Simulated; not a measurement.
## YbB2 (P6/mmm): phonons along a line and the smearing

Aim: see how the phonons of YbB2 (P6/mmm) along the first symmetry line respond to the electronic smearing. The first relaxation steps of the session are not shown, so no cell shown is the starting entry, unless a step says so.

Program: an electronic-structure code. Level of theory: DFT PBE, scalar-relativistic, plane waves, PAW. Results are calculated unless marked as measured.

### Step 1. The cell after earlier relaxation steps

Symmetry: P6/mmm, No. 191, hexagonal system. The conventional cell has a = 3.229 Å, b = 3.229 Å, c = 3.847 Å, α = 90.00°, β = 90.00°, γ = 120.00°. Nearest to Yb lie 12 B at 2.68 Å. Nearest to B lie 3 B at 1.86 Å and 6 Yb at 2.68 Å. Farther neighbours are not listed.

### Step 2. Relaxing tightly for phonons

Residual forces and stress shift phonon frequencies, so the cell is relaxed again, with tight thresholds and the mesh and smearing of this input. Earlier relaxation steps are not shown.

Contents of input.yaml:

```yaml
crystal:
  lattice:
    - [3.2287424177, 0.0, 0.0]
    - [-1.6143712088, 2.796172956, 0.0]
    - [0.0, 0.0, 3.8473504874]
  atoms:
    - { symbol: Yb, position: [0.0, 0.0, 0.0] }
    - { symbol: B, position: [0.3333333333, 0.6666666667, 0.5] }
    - { symbol: B, position: [0.6666666667, 0.3333333333, 0.5] }
kpoints:
  mp_grid: { grid: [9, 9, 8] }
hamiltonian:
  xc: pbe
scf:
  occupations: { method: methfessel_paxton, width: 0.2 }
output:
  forces: true
  stress: true
  eigenvalues: true
relax:
  adjacent_minimum: "off"
  f_tol: 0.001
  max_steps: 60
  cell: { stress_tol: 0.01 }
```

Launch:

```
dft run input.yaml --threads 4 --pin off --max-ram 8192MiB --backend cpu --events-out ev --progress --plain --runs-dir out
```

Numbers of over 12 decimals in the logs are rounded to 6 here.

The log of the run:

```text
[the first part of the log is left out]
  E_vxc        = -288.540616  (∫ρ·V_xc dr)
  E_paw        = -7497.266324  (= ΣΔE_a)
  E_vpaw       = 132.571237  (= ΣTr[D̂ρ^β])
  E_aug_tail   = -0.000003  (compensation charges beyond the density's cutoff)
  E_ewald      = -4188.906253
  E_smearing   = 0.067243  (= −TS)
  E_closure    = 0.000000  (closes the sum)
  Σ components = -14107.985365   (vs F -14107.985365, Δ=0.00e0)
--- Forces (eV/Å), atoms counted from 1 ---
  atom   1  Yb    -0.00000000     0.00000000     0.00000000
  atom   2  B      0.00000000    -0.00000000    -0.00000000
  atom   3  B     -0.00000000     0.00000000     0.00000000
  max |Σ_I F_I| component: 3.70e-17 eV/Å
--- Stress (GPa, compression-positive) ---
       -0.001668      -0.000000      -0.000000
        0.000000      -0.001668       0.000000
       -0.000000       0.000000      -0.001462
  P = ⅓ Tr σ = -0.0016 GPa (-0.016 kbar)
--- Band table (eV; the first three rows and the last of 60) ---
  k-point 0: bands = ["-36.0535", "-8.2751", "-7.9016", "-7.9016", "3.6795", "13.1433", "14.1449", "14.3543", "14.3991", "14.3991", "14.4451", "14.4451", "14.4821", "14.4821", "14.5052", "14.8836", "21.2361", "21.2361", "21.3113"]
  k-point 1: bands = ["-36.0529", "-8.3131", "-7.8996", "-7.8996", "3.8813", "12.2313", "14.1449", "14.2207", "14.2207", "14.4304", "14.4917", "14.4917", "14.5052", "14.7276", "14.7276", "15.6905", "20.4457", "20.4457", "20.8863"]
  k-point 2: bands = ["-36.0514", "-8.4028", "-7.8949", "-7.8949", "4.4283", "10.8695", "14.1019", "14.1019", "14.1448", "14.4382", "14.5052", "14.5170", "14.5170", "15.1349", "15.1349", "16.9940", "19.3660", "19.3660", "20.0804"]
  k-point 59: bands = ["-35.9701", "-8.5733", "-8.5733", "-8.2236", "7.9524", "7.9524", "11.3384", "14.2074", "14.2074", "14.2697", "14.4529", "14.4713", "14.4713", "14.4901", "14.4901", "14.5718", "21.2247", "23.5136", "23.6727"]
--- Relaxed structure (4 steps of the walk, 4 accepted, 1 SCFs on fresh bases) ---
  F+E_penalty+E_count = -14107.98536506 eV   max|allowed force component| = 2.097e-16 eV/Å   (the final SCF, on the basis selected at the relaxed cell)
  cell:  # Å, volume = 34.6374 Å³
    - [3.224233, -2.8827350703137232e-11, 0.0]
    - [-1.612117, 2.792268, 0.0]
    - [0.0, 0.0, 3.847351]
  atoms:
    - { symbol: Yb, position: [0, 0, 0.0] }
    - { symbol: B, position: [0.333333, 0.666667, 0.500000] }
    - { symbol: B, position: [0.666667, 0.333333, 0.500000] }
```

It took 4.2 s on 4 threads of Arm Neoverse V1, shared host; peak memory 0.35 GiB.

The steps of the relaxation:

```
step  energy less that of the first step (eV)  largest force component (eV/Å)  pressure (GPa)  volume (Å³)
   1                                   0.0000                          0.0000           -0.42        34.73
   2                                  -0.0002                          0.0000            0.03        34.63
   3                                  -0.0002                          0.0000           -0.01        34.64
   4                                  -0.0002                          0.0000            0.00        34.64
   5                                  -0.0001                          0.0000            0.00        34.64
```

The log counts 1 steps on a newly chosen plane-wave basis, not all of them marked here; energy and pressure can jump at such steps.

```
conventional cell, symmetrised  before  after  change
                         a (Å)   3.229  3.224  -0.1 %
                         b (Å)   3.229  3.224  -0.1 %
                         c (Å)   3.847  3.847  +0.0 %
              volume (Å³/atom)   11.58  11.55  -0.3 %
```

Final coordinates:

```cif
data_structure
_symmetry_space_group_name_H-M 'P 1'
_symmetry_Int_Tables_number 1
_cell_length_a 3.2242
_cell_length_b 3.2242
_cell_length_c 3.8474
_cell_angle_alpha 90.000
_cell_angle_beta 90.000
_cell_angle_gamma 120.000
_cell_volume 34.64
loop_
_atom_site_label
_atom_site_type_symbol
_atom_site_fract_x
_atom_site_fract_y
_atom_site_fract_z
_atom_site_occupancy
Yb1 Yb 0.00000 0.00000 0.00000 1
B2 B 0.33333 0.66667 0.50000 1
B3 B 0.66667 0.33333 0.50000 1
```

This step gave:

- pressure: -0.001599 GPa
- volume per atom: 11.55 Å³
- metallic on mesh: yes
- gap on the k-mesh: 0 eV

The largest force is now zero by symmetry and the largest stress component 0.0017 GPa, small enough for phonons.

### Step 3. Wavevectors along a line: Fermi–Dirac smearing of 0.1 eV

The smearing blurs the Fermi surface that screens the phonons; a Fermi–Dirac width is an electronic temperature.

Contents of input.yaml:

```yaml
crystal:
  lattice:
    - [3.2242332795, 0.0, 0.0]
    - [-1.6121166397, 2.7922679277, 0.0]
    - [0.0, 0.0, 3.8473505927]
  atoms:
    - { symbol: Yb, position: [0.0, 0.0, 0.0] }
    - { symbol: B, position: [0.3333333333, 0.6666666667, 0.5] }
    - { symbol: B, position: [0.6666666667, 0.3333333333, 0.5] }
kpoints:
  mp_grid: { grid: [18, 18, 12] }
hamiltonian:
  xc: pbe
scf:
  occupations: { method: fermi_dirac, width: 0.1 }
output:
  eigenvalues: true
phonons:
  method: dfpt
  qpoints:
    - [0, 0, 0]
    - [0.166666667, 0.0, 0.0]
    - [0.333333333, 0.0, 0.0]
    - [0.5, 0.0, 0.0]
```

The log of the run:

```text
The run solves and reports these wavevectors of phonons.qpoints, in the list's order, at another value: [0.166666667, 0.0, 0.0] as [0.166667, 0.0, 0.0], [0.333333333, 0.0, 0.0] as [0.333333, 0.0, 0.0].
[...]
Crystal: 3 atoms, lattice volume = 34.637 Å³
Basis set: ecut = 420 eV, 709 PW (Γ), exchange–correlation on 48×48×54 points (8 copies of the dense FFT grid, shifted against one another)
Bands: 19, of which v1, the nominal top of the filled ones, is band 15 counted from 1 (14 counted from 0)
Symmetry: 24 space group operations
k-points: 259 of 3888
[...]
SCF iter   1: F=—  HF=-14108.071037 eV  |F-HF|=—  |Δ(HF+E_count)|=         —  Δρ=3.32e-3  dr2=2.43e-3  ethr=1.77e-3  ⟨swp⟩=5.7  Hψ=24478  notcnv=0
[...]
SCF iter  11: F=-14108.067886 eV  HF=-14108.067886 eV  |F-HF|=1.82e-12  |Δ(HF+E_count)|=  1.27e-11  Δρ=1.19e-8  dr2=3.05e-14  ethr=1.00e-12  ⟨swp⟩=6.6  Hψ=26531  notcnv=0
the search or the solves at the SCF's close seem to have found levels that the self-consistency loop had missed (the run counts 1). By its estimate they hold under 1e-12 electrons; where the run keeps them, the occupations were computed again with them
SCF 1 converged in 11 iterations: F = -14108.067886 eV  dr2 = 3.05e-14
[...]
NSCF: frozen V_eff on 259 k-points
[...]
DFPT response loops at q = (0, 0, 0) (fractional): preconditioner auto → Kerker (q_TF=auto, 2.664 Å⁻¹) (partly filled bands, converged f_vac=0.000); β = 1.00, the filter's whole step (`scf.mixing.beta` (0.50) is not read by the response loops under this deck's `scf.mixing.preconditioner`; to damp them name `kerker` or `kerker_dos`, under which they read `scf.mixing.beta`, and type it under 1.00, their step now; both keys bind the ground state too); Broyden in place of MSR1
[...]
SCF converged after 11 iterations
Free energy (F): -14108.067886 eV
[...]
Internal energy: -14107.936751 eV  (E = F + TS)
E sigma→0 (E₀):  -14108.002319 eV
Entropy (-TS):   -0.131135 eV (-43.712 meV/atom)
Fermi energy:    14.813426 eV
[...]
--- Band table (eV; the first three rows and the last of 259) ---
  k-point 0: bands = [... 11 lower, 14.3311, 14.3880, 14.4728, 14.4728, 14.7403, 21.2156, 21.2156, 21.3318]
  k-point 1: bands = [... 11 lower, 14.3180, 14.3880, 14.5956, 14.5956, 15.2396, 20.8801, 20.8801, 21.0535]
  k-point 2: bands = [... 11 lower, 14.3299, 14.3881, 14.8308, 14.8308, 16.0896, 20.0432, 20.0432, 20.6249]
  k-point 258: bands = [... 11 lower, 14.3276, 14.3334, 14.3334, 14.3355, 14.3908, 21.2044, 23.4633, 23.6402]
--- Phonons (Γ-DFPT): 4 representative perturbations + reference (Σ response iterations 12) ---
  ASR residual: 1.486e-4 → 0.000e0 eV/Å²; symmetrization residual: 8.403e-7 eV/Å²
  ASR residual per site (eV/Å²): 1.49e-4 1.39e-5 1.39e-5
  Γ frequencies (cm⁻¹): 0.00 0.00 0.00 277.25 277.25 343.17 563.90 563.90 581.81
  non-analytic LO–TO correction: not included (Born effective charges unavailable; polar crystals: no LO–TO splitting at Γ)
--- Phonons (arbitrary-q DFPT): 4 explicit q-points ---
  q = [0, 0, 0] (of the zone-centre solve; hermiticity 1.91e-7, symmetrization 5.53e-11): -0.00 0.00 0.00 277.25 277.25 343.17 563.90 563.90 581.81
  q = [0.166667, 0, 0] (4 solved perturbations in 6930 linear systems a pass and spin channel, the states on 2268 of 3888 k-point pairs; hermiticity 1.72e-7, symmetrization 1.68e-11): 65.75 70.44 95.83 332.33 357.17 379.86 574.19 575.59 579.13
[...]
sum rule: each row above includes the acoustic sum rule's correction from the zone centre's row sums; it moved no ω² by more than (0.59 cm⁻¹)²
```

The job ended after 6.4 min (4 threads; peak memory 4 GiB).

The column dr2 measures how far the density is from self-consistency, as an energy; F and HF (Harris–Foulkes) agree once it is small.

Each wavevector solved by linear response. Frequency against |q| along the line; 7 of 9 lines:

```
|q| along the line (Å⁻¹)  mode 1 (cm⁻¹)  mode 2 (cm⁻¹)  mode 3 (cm⁻¹)  mode 4 (cm⁻¹)  mode 5 (cm⁻¹)  mode 6 (cm⁻¹)  mode 7 (cm⁻¹)
                   0.000              0              0              0            277            277            343            564
                   0.375           65.8           70.4           95.8            332            357            380            574
                   0.750           96.0            109            145            399            409            501            550
                   1.125            106            114            159            437            445            513            555
```

### Step 4. Phonons along a line: Fermi–Dirac smearing of 0.25 eV

The smearing blurs the Fermi surface that screens the phonons; a Fermi–Dirac width is an electronic temperature.

input.yaml: that of step 3 with these lines changed.

```diff
@@ -14,3 +14,3 @@
 scf:
-  occupations: { method: fermi_dirac, width: 0.1 }
+  occupations: { method: fermi_dirac, width: 0.25 }
 output:
```

Wider smearing eases the sum over k-points of a metal but moves the result away from its zero-temperature value.

The log of the run:

```text
band count auto-derived: 20 (N_el = 30.0; filled up to band 15; 19 by the electrons, moments and atoms)
[...]
Crystal: 3 atoms, lattice volume = 34.637 Å³
Basis set: ecut = 420 eV, 709 PW (Γ), exchange–correlation on 48×48×54 points (8 copies of the dense FFT grid, shifted against one another)
Bands: 20, of which v1, the nominal top of the filled ones, is band 15 counted from 1 (14 counted from 0)
Symmetry: 24 space group operations
k-points: 259 of 3888
[...]
SCF iter   1: F=—  HF=-14108.414597 eV  |F-HF|=—  |Δ(HF+E_count)|=         —  Δρ=3.88e-2  dr2=4.65e-1  ethr=1.77e-3  ⟨swp⟩=5.2  Hψ=24616  notcnv=0
[...]
SCF iter  11: F=-14108.378314 eV  HF=-14108.378314 eV  |F-HF|=3.64e-12  |Δ(HF+E_count)|=  1.64e-11  Δρ=1.50e-8  dr2=6.90e-14  ethr=1.00e-12  ⟨swp⟩=6.5  Hψ=27582  notcnv=0
[...]
SCF 1 converged in 11 iterations: F = -14108.378314 eV  dr2 = 6.90e-14
[...]
SCF converged after 11 iterations
Free energy (F): -14108.378314 eV
[...]
Internal energy: -14107.705797 eV  (E = F + TS)
E sigma→0 (E₀):  -14108.042055 eV
Entropy (-TS):   -0.672517 eV (-224.172 meV/atom)
Fermi energy:    14.914554 eV
[...]
--- Band table (eV; the first three rows and the last of 259) ---
  k-point 0: bands = [... 11 lower, 14.1091, 14.3064, 14.4928, 14.4928, 14.4971, 21.1805, 21.1805, 21.3469, ... 1 higher]
  k-point 1: bands = [... 11 lower, 14.0547, 14.1091, 14.5806, 14.5806, 15.1616, 20.8628, 20.8628, 21.0186, ... 1 higher]
  k-point 2: bands = [... 11 lower, 14.0185, 14.1091, 14.7943, 14.7943, 16.0466, 20.0230, 20.0230, 20.5898, ... 1 higher]
  k-point 258: bands = [... 11 lower, 14.0394, 14.0561, 14.0660, 14.2290, 14.2290, 21.1632, 23.3945, 23.5827, ... 1 higher]
[...]
ASR residual: 2.336e-4 → 0.000e0 eV/Å²; symmetrization residual: 4.587e-7 eV/Å²
  ASR residual per site (eV/Å²): 2.34e-4 2.95e-5 2.95e-5
  Γ frequencies (cm⁻¹): 0.00 0.00 0.00 291.65 291.65 345.79 583.82 587.81 587.81
[...]
--- Phonons (arbitrary-q DFPT): 4 explicit q-points ---
[...]
```

Wall time 6.7 min (4 threads); peak memory 4.1 GiB.

Each wavevector solved by linear response. The frequency by |q| along the line; 7 of 9 lines:

```
|q| along the line (Å⁻¹)  mode 1 (cm⁻¹)  mode 2 (cm⁻¹)  mode 3 (cm⁻¹)  mode 4 (cm⁻¹)  mode 5 (cm⁻¹)  mode 6 (cm⁻¹)  mode 7 (cm⁻¹)
                   0.000              0              0              0            292            292            346            584
                   0.375           67.8           70.7           98.7            341            359            382            575
                   0.750            102            109            146            401            416            504            547
                   1.125            113            116            162            445            451            516            558
```

Against step 3 (now smearing width 0.25 eV), the free energy moves by -103.5 meV an atom.

### Step 5. Wavevectors along a line: Fermi–Dirac smearing of 0.04 eV

Each wavevector is solved by itself, so no interpolation smooths a dip of the branch.

input.yaml: that of step 4 with these lines changed.

```diff
@@ -14,3 +14,3 @@
 scf:
-  occupations: { method: fermi_dirac, width: 0.25 }
+  occupations: { method: fermi_dirac, width: 0.04 }
 output:
```

Narrower smearing comes nearer the zero-temperature value but asks more of the mesh.

The log of the run:

```text
[...]
Crystal: 3 atoms, lattice volume = 34.637 Å³
Basis set: ecut = 420 eV, 709 PW (Γ), exchange–correlation on 48×48×54 points (8 copies of the dense FFT grid, shifted against one another)
Bands: 19, of which v1, the nominal top of the filled ones, is band 15 counted from 1 (14 counted from 0)
Symmetry: 24 space group operations
k-points: 259 of 3888
[...]
SCF iter   1: F=—  HF=-14108.022720 eV  |F-HF|=—  |Δ(HF+E_count)|=         —  Δρ=1.44e-2  dr2=5.68e-2  ethr=1.77e-3  ⟨swp⟩=5.7  Hψ=25225  notcnv=0
[...]
SCF iter  10: F=-14108.013918 eV  HF=-14108.013918 eV  |F-HF|=0.00e0  |Δ(HF+E_count)|=  1.09e-11  Δρ=7.13e-8  dr2=6.53e-13  ethr=1.00e-12  ⟨swp⟩=6.5  Hψ=34074  notcnv=0
SCF 1 converged in 10 iterations: F = -14108.013918 eV  dr2 = 6.53e-13
[...]
SCF converged after 10 iterations
Free energy (F): -14108.013918 eV
[...]
Internal energy: -14107.995033 eV  (E = F + TS)
E sigma→0 (E₀):  -14108.004475 eV
Entropy (-TS):   -0.018885 eV (-6.295 meV/atom)
Fermi energy:    14.786241 eV
[...]
--- Band table (eV; the first three rows and the last of 259) ---
  k-point 0: bands = [... 11 lower, 14.4159, 14.4524, 14.4597, 14.4597, 14.8291, 21.2252, 21.2252, 21.3216]
  k-point 1: bands = [... 11 lower, 14.4202, 14.4524, 14.6039, 14.6039, 15.2741, 20.8820, 20.8820, 21.0632]
  k-point 2: bands = [... 11 lower, 14.4324, 14.4524, 14.8430, 14.8430, 16.1070, 20.0467, 20.0467, 20.6350]
  k-point 258: bands = [... 11 lower, 14.4083, 14.4083, 14.4260, 14.4260, 14.5034, 21.2172, 23.4910, 23.6588]
[...]
ASR residual: 1.452e-4 → 0.000e0 eV/Å²; symmetrization residual: 9.028e-7 eV/Å²
  ASR residual per site (eV/Å²): 1.45e-4 2.14e-5 2.14e-5
  Γ frequencies (cm⁻¹): 0.00 0.00 0.00 272.56 272.56 340.86 540.89 540.89 578.19
[...]
--- Phonons (arbitrary-q DFPT): 4 explicit q-points ---
[...]
```

It took 6.2 min on 4 threads; peak memory 4 GiB.

[end of part 1 of 2]

[Logs are printed without paths, hosts, clocks, repeated set-up lines and the standing remarks that a program may print on its own settings, such as how far it seeks lower states.]

[Hosts, paths, dates, database ids (printed as entryN), source tags and the programs' standing remarks are cut or masked in the printed files.]
